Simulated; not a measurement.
The system is CrSBr, space group Pmmn.

The structure is orthorhombic, space group Pmmn (No. 59). The conventional cell has a = 3.540 Å, b = 4.755 Å, c = 8.394 Å, α = 90.00°, β = 90.00°, γ = 90.00°. Nearest to Cr lie 4 S at 2.39 to 2.42 Å and 2 Br at 2.51 Å. S has 4 Cr at 2.39 to 2.42 Å nearest. Br has 2 Cr at 2.51 Å nearest. Farther neighbours and most contacts between anions are not listed.

```xyz
6
Lattice="3.5405 0.0000 0.0000 0.0000 4.7555 0.0000 0.0000 0.0000 8.3940" Properties=species:S:1:pos:R:3 pbc="T T T"
Cr    1.7702    0.0000    7.3762
Cr    0.0000    2.3777    1.0178
S     1.7702    2.3777    7.8023
S     0.0000    0.0000    0.5918
Br    0.0000    0.0000    5.5901
Br    1.7702    2.3777    2.8040
```

Method: PBEsol with U = 3.5 eV on Cr d; plane-wave spin-polarised DFT, collinear, default PAW files, exchange couplings from one run's states. Run with cutoff 420 eV, 8×6×4 k-mesh, Fermi-Dirac occupations, smearing width 0.1 eV, search for lower states off, 8×6×4 mesh for the sums, bands up to c54, PAW set soft 2, starting moments 2.9 2.9 0 0 0 0 μB. The run is spin-polarised. Functional: PBEsol with U = 3.5 eV on Cr d. Couplings at constrained moments. The cell is a computed entry of a database, at its computed volume; whether it is the phase that this substance takes at low temperature was not checked, so the results belong to this structure alone. Left out of this account: 10 Monte Carlo runs that failed a check (kept pairs that miss the full mean field or do not join the spins in all directions, a cold end out of equilibrium, or a doubtful anisotropy). The program's own search for lower states was off in the run that this rests on.

Adiabatic magnons with no anisotropy gap and no damping.

Q: What does the calculation give for the magnon branches?

Without anisotropy a common turn of all spins costs nothing, so the lowest branch starts at zero at Γ. It rises as q², as in a ferromagnet. On this path the spectrum ends at 105 meV (at S). No branch goes negative on this path.

Magnon branches along the path, in meV:

| point | branch 1 | branch 2 |
| --- | --- | --- |
| Γ | 0.0 | 88.4 |
| 0.55 of the way | 37.5 | 94.4 |
| X | 88.6 | 88.6 |
| 0.55 of the way | 97.6 | 97.6 |
| S | 104.6 | 104.6 |
| 0.45 of the way | 80.7 | 80.7 |
| Y | 57.2 | 57.2 |
| 0.55 of the way | 18.4 | 81.1 |
| Γ | 0.0 | 88.4 |
| 0.55 of the way | 0.3 | 88.2 |
| Z | 0.5 | 88.0 |
| 0.45 of the way | 26.9 | 92.5 |
| U | 88.5 | 88.5 |

The magnon branches as a text plot (rows in meV):

```
  102.4 |                 ****
   98.1 |       ***      *    *                              **
   93.7 |     **   *   **      **                         ***  *
   89.3 |*****      ***          *             ***********      *
   85.0 |                                    **
   80.6 |          *              *                            *
   76.3 |                                  **
   71.9 |         *                *      *                   *
   67.6 |                           *    *
   63.2 |                            *                       *
   58.8 |        *                    ***
   54.5 |
   50.1 |       *                                           *
   45.8 |                                *
   41.4 |                                 *
   37.0 |      *                                           *
   32.7 |                                  *
   28.3 |     *                                           *
   24.0 |                                   *
   19.6 |                                                *
   15.3 |    *
   10.9 |   *                                *          *
    6.5 |                                     *        *
    2.2 |***                                   ********
         Γ          X       S           Y       Γ    Z          U
```

Run time: 2.1 min on 8 threads of Arm Neoverse V2, shared host (SCF, exchange couplings and bands, from a saved state, PBEsol+U, spin-polarised, CrSBr, 6 atoms, k-mesh 8×6×4, cutoff 420 eV). The earlier runs whose files it reads are not counted.

[Logs and program files are shortened in this print: banners, set-up blocks, solver, clock and traceback lines can be left out without a mark of their own.]

[Logs are printed without paths, hosts, clocks, repeated set-up lines and the standing remarks that a program may print on its own settings, such as how far it seeks lower states.]

[Hosts, paths, dates, database ids (printed as entryN), source tags and the programs' standing remarks are cut or masked in the printed files.]

[Where a cell is said to come from a database of computed structures, the database is the Materials Project.]
